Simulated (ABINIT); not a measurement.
**SiC (Moissanite): changed settings of a GW run in ABINIT**

What do changed inputs do to GW on SiC (Moissanite)?

Program: ABINIT 10.8.3. Level of theory: PBE and many-body steps on it, plane waves. Results are calculated unless marked as measured.

### Step 1. Set-up

It takes space group P6_3mc (No. 186, hexagonal). The conventional cell has a = 3.081 Å, b = 3.081 Å, c = 15.125 Å, α = 90.00°, β = 90.00°, γ = 120.00°. Si has 4 C at 1.88 to 1.90 Å nearest. Nearest to Si lie 4 C at 1.89 Å. Si has 4 C at 1.89 Å nearest. C has 4 Si at 1.88 to 1.89 Å nearest. C has 4 Si at 1.89 Å nearest. Nearest to C lie 4 Si at 1.89 to 1.90 Å. Farther neighbours are not listed.

The cell and positions come from the Crystallography Open Database and are kept as given unless a step says otherwise.

### Step 2. Screening, 3×3×1 mesh, 142 bands, screening to 108.8 eV

This step: ABINIT 10.8.3; RPA screening on PBE, plane waves, norm-conserving pseudopotentials.

The RPA dielectric matrix is built and inverted for each q.

run.abi reads:

```
acell 3*1.0 Angstrom
rprim 
  3.081000000023 -0.000000000005 0.000000000000
  -1.540500000007 2.668224269083 0.000000000000
  0.000000000000 0.000000000000 15.124800000000
ntypat 2
znucl 14 6
natom 12
typat 1 1 1 1 1 1 2 2 2 2 2 2
xred 
  0.000000000000 0.000000000000 0.000000000000
  0.000000000000 0.000000000000 0.500000000000
  0.333333333333 0.666666666667 0.166400000000
  0.666666666667 0.333333333333 0.666400000000
  0.666666666667 0.333333333333 0.332900000000
  0.333333333333 0.666666666667 0.832900000000
  0.333333333333 0.666666666667 0.041200000000
  0.666666666667 0.333333333333 0.541200000000
  0.666666666667 0.333333333333 0.208000000000
  0.333333333333 0.666666666667 0.708000000000
  0.000000000000 0.000000000000 0.374600000000
  0.000000000000 0.000000000000 0.874600000000
pp_dirpath "pseudos"
pseudos "Si.upf, C.upf"
ecut 37
ngkpt 3 3 1
nshiftk 1
shiftk 0 0 0
kptopt 1
chksymbreak 0
istwfk *1
occopt 1
irdwfk 1
optdriver 3
nband 142
ecuteps 4
inclvkb 2
awtr 1
symchi 1
indata_prefix "in"
outdata_prefix "out"
tmpdata_prefix "tmp"
```

The run is started by

```
> OMP_NUM_THREADS=1 mpirun -n 8 abinit run.abi > log
```

Log:

```text
.Version 10.8.3 of ABINIT. v10.8.2 released Aug 2026.

 Symmetries : space group P6_3 m c (#186); Bravais hP (primitive hexag.)
[... echo of the input left out ...]
== DATASET  1 ==================================================================
-   mpi_nproc: 8, omp_nthreads: 1 (-1 if OMP is not activated)

--- !DatasetInfo
iteration_state: {dtset: 1, }
dimensions: {natom: 12, nkpt: 3, mband: 142, nsppol: 1, nspinor: 1, nspden: 1, mpw: 9084, }
cutoff_energies: {ecut:  37.0, pawecutdg:  -1.0, }
electrons: {nelect:   4.80000000E+01, charge:   0.00000000E+00, occopt:   1.00000000E+00, tsmear:   1.00000000E-02, }

 SCREENING: Calculation of the susceptibility and dielectric matrices

 Based on a program developped by R.W. Godby, V. Olevano, G. Onida, and L. Reining.
 Incorporated in ABINIT by V. Olevano, G.-M. Rignanese, and M. Torrent.
.Using double precision arithmetic ; gwpc =  8

[... cell and pseudopotentials left out ...]
--------------------------------------------------------------------------------

 ==== K-mesh for the wavefunctions ====
 Number of points in the irreducible wedge :     3
[... list of points left out ...]
 Together with 12 symmetry operations and time-reversal symmetry
 yields     9 points in the full Brillouin Zone.

 ==== Q-mesh for the screening function ====
 Number of points in the irreducible wedge :     3
[... list of points left out ...]
 Together with 12 symmetry operations and time-reversal symmetry
 yields     9 points in the full Brillouin Zone.

 setmesh: FFT mesh size selected  =    20x   20x  108
          total number of points  =        43200

 vcoul_init : cutoff-mode = AUXILIARY_FUNCTION
 q-points for optical limit:   1
     1)      0.000010    0.000020    0.000030

- screening: taking advantage of time-reversal symmetry
- Maximum band index for partially occupied states nbvw = 24
- Remaining bands to be divided among processors   nbcw = 118
- Number of bands treated by each node ~14

 Number of electrons calculated from density =   48.0000; Expected =   48.0000
 average of density, n =  0.057206
 r_s =    1.6100
 omega_plasma =   23.0715 [eV]

 calculating chi0 at frequencies [eV] :
  1    0.000000E+00    0.000000E+00
  2    0.000000E+00    2.307151E+01

--------------------------------------------------------------------------------
  q-point number  1        q = ( 0.000000, 0.000000, 0.000000) [r.l.u.]
--------------------------------------------------------------------------------
[... chi0 elements left out ...]
 For q-point:  0.000010 0.000020 0.000030
  dielectric constant =   9.7984
  dielectric constant without local fields =  10.7032

  Average fulfillment of the sum rule on Im[epsilon] for q-point    1 :     78.68  [%]
[... wings left out ...]
  q-point number  2        q = ( 0.333333, 0.000000, 0.000000) [r.l.u.]
--------------------------------------------------------------------------------
[... chi0 elements left out ...]
  Average fulfillment of the sum rule on Im[epsilon] for q-point    2 :     71.48  [%]

 [... 1 further q-points ...]
```

It took 22 s on 8 MPI ranks of Arm Neoverse V1, shared host; peak memory 2.2 GiB.

This step gave:

| Item | Value |
| --- | --- |
| ε∞ with local fields, on this mesh, along the program's q direction | 9.798 |
| the same without local fields | 10.70 |
| plasma frequency | 23.07 eV |
| plane waves in the screening matrix | 343 |

Local fields lower ε∞ by 8 %. On a Γ-centred mesh this coarse the value itself is usually too large, while a short band sum pulls it down.

### Step 3. Base

The self-energy is evaluated for the states that the input lists, and the levels follow from it, in one-shot runs by the linearised quasiparticle equation.

This step: G0W0 on PBE, plane waves, norm-conserving pseudopotentials.

Changes to run.abi since step 2:

```diff
@@ -33,8 +33,17 @@
 irdwfk 1
-optdriver 3
+optdriver 4
 nband 142
+gwcalctyp 0
+ecutsigx 37
+symsigma 1
+nkptgw 2
+kptgw 
+  0.0000000000 0.0000000000 0.0000000000
+  0.3333333333 0.0000000000 0.0000000000
+bdgw 
+  23 26
+  23 26
 ecuteps 4
-inclvkb 2
-awtr 1
-symchi 1
+irdscr 1
+ppmodel 1
 indata_prefix "in"
```

Log:

```text
.Version 10.8.3 of ABINIT. v10.8.2 released Aug 2026.

 Symmetries : space group P6_3 m c (#186); Bravais hP (primitive hexag.)
[... echo of the input left out ...]
== DATASET  1 ==================================================================
-   mpi_nproc: 8, omp_nthreads: 1 (-1 if OMP is not activated)

--- !DatasetInfo
iteration_state: {dtset: 1, }
dimensions: {natom: 12, nkpt: 3, mband: 142, nsppol: 1, nspinor: 1, nspden: 1, mpw: 9084, }
cutoff_energies: {ecut:  37.0, pawecutdg:  -1.0, }
electrons: {nelect:   4.80000000E+01, charge:   0.00000000E+00, occopt:   1.00000000E+00, tsmear:   1.00000000E-02, }

 SIGMA: Calculation of the GW corrections

 Based on a program developped by R.W. Godby, V. Olevano, G. Onida, and L. Reining.
 Incorporated in ABINIT by V. Olevano, G.-M. Rignanese, and M. Torrent.
.Using double precision arithmetic ; gwpc =  8

[... cell and pseudopotentials left out ...]
--------------------------------------------------------------------------------

 ==== K-mesh for the wavefunctions ====
 Number of points in the irreducible wedge :     3
[... list of points left out ...]
 Together with 12 symmetry operations and time-reversal symmetry
 yields     9 points in the full Brillouin Zone.

 ==== Q-mesh for screening function ====
 Number of points in the irreducible wedge :     3
[... list of points left out ...]
 Together with 12 symmetry operations and time-reversal symmetry
 yields     9 points in the full Brillouin Zone.

 vcoul_init : cutoff-mode = AUXILIARY_FUNCTION
 q-points for optical limit:   1
     1)      0.000010    0.000020    0.000030
 setmesh: FFT mesh size selected  =    27x   27x  160
          total number of points  =       116640

 Number of electrons calculated from density =   48.0000; Expected =   48.0000
 average of density, n =  0.057206
 r_s =    1.6100
 omega_plasma =   23.0715 [eV]

 === KS Band Gaps ===
  >>>> For spin  1
   Minimum direct gap =   3.6414 [eV], located at k-point      :   0.3333  0.0000  0.0000
   Fundamental gap    =   2.8128 [eV], Top of valence bands at :   0.0000  0.0000  0.0000
                                       Bottom of conduction at :   0.3333  0.0000  0.0000
 SIGMA fundamental parameters:
 PLASMON POLE MODEL  1
 number of plane-waves for SigmaX                 8941
 number of plane-waves for SigmaC and W            343
 number of plane-waves for wavefunctions          8941
 number of bands                                   142
 number of independent spin polarizations            1
 number of spinorial components                      1
 number of k-points in IBZ                           3
 number of q-points in IBZ                           3
 number of symmetry operations                      12
 number of k-points in BZ                            9
 number of q-points in BZ                            9
 number of frequencies for dSigma/dE                 9
 frequency step for dSigma/dE [eV]                0.25
 number of omega for Sigma on real axis              0
 max omega for Sigma on real axis  [eV]           0.00
 zcut for avoiding poles [eV]                     0.10

 EPSILON^-1 parameters (SCR file):
 dimension of the eps^-1 matrix on file            343
 dimension of the eps^-1 matrix used               343
 number of plane-waves for wavefunctions          8941
 number of bands                                   142
 number of q-points in IBZ                           3
 number of frequencies                               2
 number of real frequencies                          1
 number of imag frequencies                          1

 matrix elements of self-energy operator (all in [eV])

 Perturbative Calculation

--- !SelfEnergy_ee
iteration_state: {dtset: 1, }
kpoint     : [   0.000,    0.000,    0.000, ]
spin       : 1
KS_gap     :    5.164
QP_gap     :    6.010
Delta_QP_KS:    0.845
data: !SigmaeeData |
     Band     E0 <VxcDFT>   SigX SigC(E0)      Z dSigC/dE  Sig(E)    E-E0       E
       23   6.871 -15.002 -18.336   3.163   0.793  -0.261 -15.137  -0.135   6.736
       24   6.871 -15.002 -18.336   3.163   0.793  -0.261 -15.137  -0.135   6.736
       25  12.036 -12.095  -6.523  -4.687   0.803  -0.245 -11.385   0.710  12.746
       26  12.207 -12.042  -6.441  -4.728   0.803  -0.246 -11.342   0.701  12.908

--- !SelfEnergy_ee
iteration_state: {dtset: 1, }
kpoint     : [   0.333,    0.000,    0.000, ]
spin       : 1
KS_gap     :    3.641
QP_gap     :    4.366
Delta_QP_KS:    0.725
data: !SigmaeeData |
     Band     E0 <VxcDFT>   SigX SigC(E0)      Z dSigC/dE  Sig(E)    E-E0       E
       23   5.792 -14.370 -17.647   2.977   0.794  -0.260 -14.609  -0.238   5.553
       24   6.043 -14.645 -18.225   3.251   0.791  -0.263 -14.905  -0.261   5.782
       25   9.684 -10.715  -5.988  -4.159   0.815  -0.226 -10.251   0.464  10.148
       26   9.774 -10.667  -5.891  -4.190   0.815  -0.226 -10.189   0.478  10.252

== END DATASET(S) ==============================================================
================================================================================

 -outvars: echo values of variables after computation  --------
           etotal      0.0000000000E+00
            nband         142
             nkpt           3
          spgroup         186
 [... the other variables as echoed above ...]

 Calculation completed.
```

Run time: 9 s. Hardware: 8 MPI ranks; peak memory 1.3 GiB.

Numbers from this step:

| Item | Value |
| --- | --- |
| G0W0 gap on the points computed | 3.412 eV |
| starting gap on the mesh | 2.813 eV |
| k of the valence top | 0, 0, 0 |
| k of the conduction bottom | 0.3333, 0, 0 |
| Z at the valence top | 0.793 |
| Z at the conduction bottom | 0.815 |
| least direct G0W0 gap on the computed points | 4.366 eV |

The gap on the mesh goes from 2.81 eV to 3.41 eV, a correction of +0.60 eV.

### Step 4. No symmetry in the self-energy

Changes to run.abi since step 3:

```diff
@@ -37,3 +37,3 @@
 ecutsigx 37
-symsigma 1
+symsigma 0
 nkptgw 2
```

Log:

```text
.Version 10.8.3 of ABINIT. v10.8.2 released Aug 2026.

 Symmetries : space group P6_3 m c (#186); Bravais hP (primitive hexag.)
[... echo of the input left out ...]
== DATASET  1 ==================================================================
-   mpi_nproc: 8, omp_nthreads: 1 (-1 if OMP is not activated)

--- !DatasetInfo
iteration_state: {dtset: 1, }
dimensions: {natom: 12, nkpt: 3, mband: 142, nsppol: 1, nspinor: 1, nspden: 1, mpw: 9084, }
cutoff_energies: {ecut:  37.0, pawecutdg:  -1.0, }
electrons: {nelect:   4.80000000E+01, charge:   0.00000000E+00, occopt:   1.00000000E+00, tsmear:   1.00000000E-02, }

 SIGMA: Calculation of the GW corrections

 Based on a program developped by R.W. Godby, V. Olevano, G. Onida, and L. Reining.
 Incorporated in ABINIT by V. Olevano, G.-M. Rignanese, and M. Torrent.
.Using double precision arithmetic ; gwpc =  8

[... cell and pseudopotentials left out ...]
--------------------------------------------------------------------------------

 ==== K-mesh for the wavefunctions ====
 Number of points in the irreducible wedge :     3
[... list of points left out ...]
 Together with 12 symmetry operations and time-reversal symmetry
 yields     9 points in the full Brillouin Zone.

 ==== Q-mesh for screening function ====
 Number of points in the irreducible wedge :     3
[... list of points left out ...]
 Together with 12 symmetry operations and time-reversal symmetry
 yields     9 points in the full Brillouin Zone.

 vcoul_init : cutoff-mode = AUXILIARY_FUNCTION
 q-points for optical limit:   1
     1)      0.000010    0.000020    0.000030
 setmesh: FFT mesh size selected  =    27x   27x  160
          total number of points  =       116640

 Number of electrons calculated from density =   48.0000; Expected =   48.0000
[...]
number of omega for Sigma on real axis              0
 max omega for Sigma on real axis  [eV]           0.00
 zcut for avoiding poles [eV]                     0.10

 EPSILON^-1 parameters (SCR file):
 dimension of the eps^-1 matrix on file            343
 dimension of the eps^-1 matrix used               343
 number of plane-waves for wavefunctions          8941
 number of bands                                   142
 number of q-points in IBZ                           3
 number of frequencies                               2
 number of real frequencies                          1
 number of imag frequencies                          1

 matrix elements of self-energy operator (all in [eV])

 Perturbative Calculation

--- !SelfEnergy_ee
iteration_state: {dtset: 1, }
kpoint     : [   0.000,    0.000,    0.000, ]
spin       : 1
KS_gap     :    5.164
QP_gap     :    6.009
Delta_QP_KS:    0.845
data: !SigmaeeData |
     Band     E0 <VxcDFT>   SigX SigC(E0)      Z dSigC/dE  Sig(E)    E-E0       E
       23   6.871 -15.002 -18.336   3.163   0.793  -0.261 -15.137  -0.136   6.736
       24   6.871 -15.002 -18.336   3.164   0.793  -0.261 -15.136  -0.134   6.737
       25  12.036 -12.095  -6.523  -4.687   0.803  -0.245 -11.385   0.710  12.746
[...]
--- !SelfEnergy_ee
iteration_state: {dtset: 1, }
kpoint     : [   0.333,    0.000,    0.000, ]
spin       : 1
KS_gap     :    3.641
QP_gap     :    4.366
Delta_QP_KS:    0.724
data: !SigmaeeData |
     Band     E0 <VxcDFT>   SigX SigC(E0)      Z dSigC/dE  Sig(E)    E-E0       E
[...]
25   9.684 -10.715  -5.988  -4.159   0.815  -0.226 -10.252   0.464  10.148
       26   9.774 -10.667  -5.891  -4.190   0.815  -0.226 -10.189   0.478  10.252

== END DATASET(S) ==============================================================
================================================================================

 -outvars: echo values of variables after computation  --------
           etotal      0.0000000000E+00
            nband         142
             nkpt           3
          spgroup         186
 [... the other variables as echoed above ...]

 Calculation completed.
```

It took 13 s on 8 MPI ranks; peak memory 1.3 GiB; 1.7 min of CPU time.

This step gave:

| Quantity | Value |
| --- | --- |
| G0W0 gap on the points computed | 3.411 eV |
| starting gap on the mesh | 2.813 eV |
| k of the valence top | 0, 0, 0 |
| k of the conduction bottom | 0.3333, 0, 0 |
| Z at the valence top | 0.793 |
| Z at the conduction bottom | 0.815 |
| least direct G0W0 gap on the computed points | 4.366 eV |

Against G0W0 in ABINIT (3×3×1 mesh, 142 bands, screening to 108.8 eV, Godby-Needs plasmon pole), the gap moves by −0.001 eV.

### Step 5. Exchange cutoff

Changes to run.abi since step 4:

```diff
@@ -36,4 +36,4 @@
 gwcalctyp 0
-ecutsigx 37
-symsigma 0
+ecutsigx 11.1
+symsigma 1
 nkptgw 2
```

Log:

```text
.Version 10.8.3 of ABINIT. v10.8.2 released Aug 2026.

 Symmetries : space group P6_3 m c (#186); Bravais hP (primitive hexag.)
[... echo of the input left out ...]
== DATASET  1 ==================================================================
-   mpi_nproc: 8, omp_nthreads: 1 (-1 if OMP is not activated)

--- !DatasetInfo
iteration_state: {dtset: 1, }
dimensions: {natom: 12, nkpt: 3, mband: 142, nsppol: 1, nspinor: 1, nspden: 1, mpw: 9084, }
cutoff_energies: {ecut:  37.0, pawecutdg:  -1.0, }
electrons: {nelect:   4.80000000E+01, charge:   0.00000000E+00, occopt:   1.00000000E+00, tsmear:   1.00000000E-02, }

 SIGMA: Calculation of the GW corrections

 Based on a program developped by R.W. Godby, V. Olevano, G. Onida, and L. Reining.
 Incorporated in ABINIT by V. Olevano, G.-M. Rignanese, and M. Torrent.
.Using double precision arithmetic ; gwpc =  8

[... cell and pseudopotentials left out ...]
--------------------------------------------------------------------------------

 ==== K-mesh for the wavefunctions ====
 Number of points in the irreducible wedge :     3
[... list of points left out ...]
 Together with 12 symmetry operations and time-reversal symmetry
 yields     9 points in the full Brillouin Zone.

 ==== Q-mesh for screening function ====
 Number of points in the irreducible wedge :     3
[... list of points left out ...]
 Together with 12 symmetry operations and time-reversal symmetry
 yields     9 points in the full Brillouin Zone.

 vcoul_init : cutoff-mode = AUXILIARY_FUNCTION
 q-points for optical limit:   1
     1)      0.000010    0.000020    0.000030
 setmesh: FFT mesh size selected  =    27x   27x  128
          total number of points  =        93312

 Number of electrons calculated from density =   48.0000; Expected =   48.0000
[...]
number of omega for Sigma on real axis              0
 max omega for Sigma on real axis  [eV]           0.00
 zcut for avoiding poles [eV]                     0.10

 EPSILON^-1 parameters (SCR file):
 dimension of the eps^-1 matrix on file            343
 dimension of the eps^-1 matrix used               343
 number of plane-waves for wavefunctions          8941
 number of bands                                   142
 number of q-points in IBZ                           3
 number of frequencies                               2
 number of real frequencies                          1
 number of imag frequencies                          1

 matrix elements of self-energy operator (all in [eV])

 Perturbative Calculation

--- !SelfEnergy_ee
iteration_state: {dtset: 1, }
kpoint     : [   0.000,    0.000,    0.000, ]
spin       : 1
KS_gap     :    5.164
QP_gap     :    5.987
Delta_QP_KS:    0.823
data: !SigmaeeData |
     Band     E0 <VxcDFT>   SigX SigC(E0)      Z dSigC/dE  Sig(E)    E-E0       E
       23   6.871 -15.002 -18.305   3.163   0.793  -0.261 -15.113  -0.111   6.760
       24   6.871 -15.002 -18.305   3.163   0.793  -0.261 -15.113  -0.111   6.760
       25  12.036 -12.095  -6.521  -4.687   0.803  -0.245 -11.383   0.712  12.748
[...]
--- !SelfEnergy_ee
iteration_state: {dtset: 1, }
kpoint     : [   0.333,    0.000,    0.000, ]
spin       : 1
KS_gap     :    3.641
QP_gap     :    4.347
Delta_QP_KS:    0.706
data: !SigmaeeData |
     Band     E0 <VxcDFT>   SigX SigC(E0)      Z dSigC/dE  Sig(E)    E-E0       E
[...]
25   9.684 -10.715  -5.985  -4.159   0.815  -0.226 -10.249   0.466  10.150
       26   9.774 -10.667  -5.888  -4.190   0.815  -0.226 -10.187   0.480  10.254

== END DATASET(S) ==============================================================
================================================================================

 -outvars: echo values of variables after computation  --------
           etotal      0.0000000000E+00
            nband         142
             nkpt           3
          spgroup         186
 [... the other variables as echoed above ...]

 Calculation completed.
```

Run time: 8.9 s. Hardware: 8 MPI ranks; peak memory 1.2 GiB; 70 s of CPU time.

This step gave:

```
G0W0 gap on the points computed              : 3.390 eV
starting gap on the mesh                     : 2.813 eV
k of the valence top                         : 0, 0, 0
k of the conduction bottom                   : 0.3333, 0, 0
Z at the valence top                         : 0.793
Z at the conduction bottom                   : 0.815
least direct G0W0 gap on the computed points : 4.347 eV
```

[end of part 1 of 2]

[Paths, hosts, dates, memory and timing lines, banners, echoed tables and standing remarks are left out of the program output.]

[Logs are printed without paths, hosts, clocks, repeated set-up lines and the standing remarks that a program may print on its own settings, such as how far it seeks lower states.]

[Runs of the session that timed out or met a known fault of the program may be left out.]

[Hosts, paths, dates, database ids (printed as entryN), source tags and the programs' standing remarks are cut or masked in the printed files.]

[G0W0 gaps are taken among the corrected bands and points alone; a level outside them can change the order at an edge.]

[Where the unnamed code stands beside ABINIT at settings called matched, ABINIT's density can come from a denser mesh and the files from another edition; pairs whose starting gaps differed by over 0.03 eV were left out, so agreement reads better than it is.]
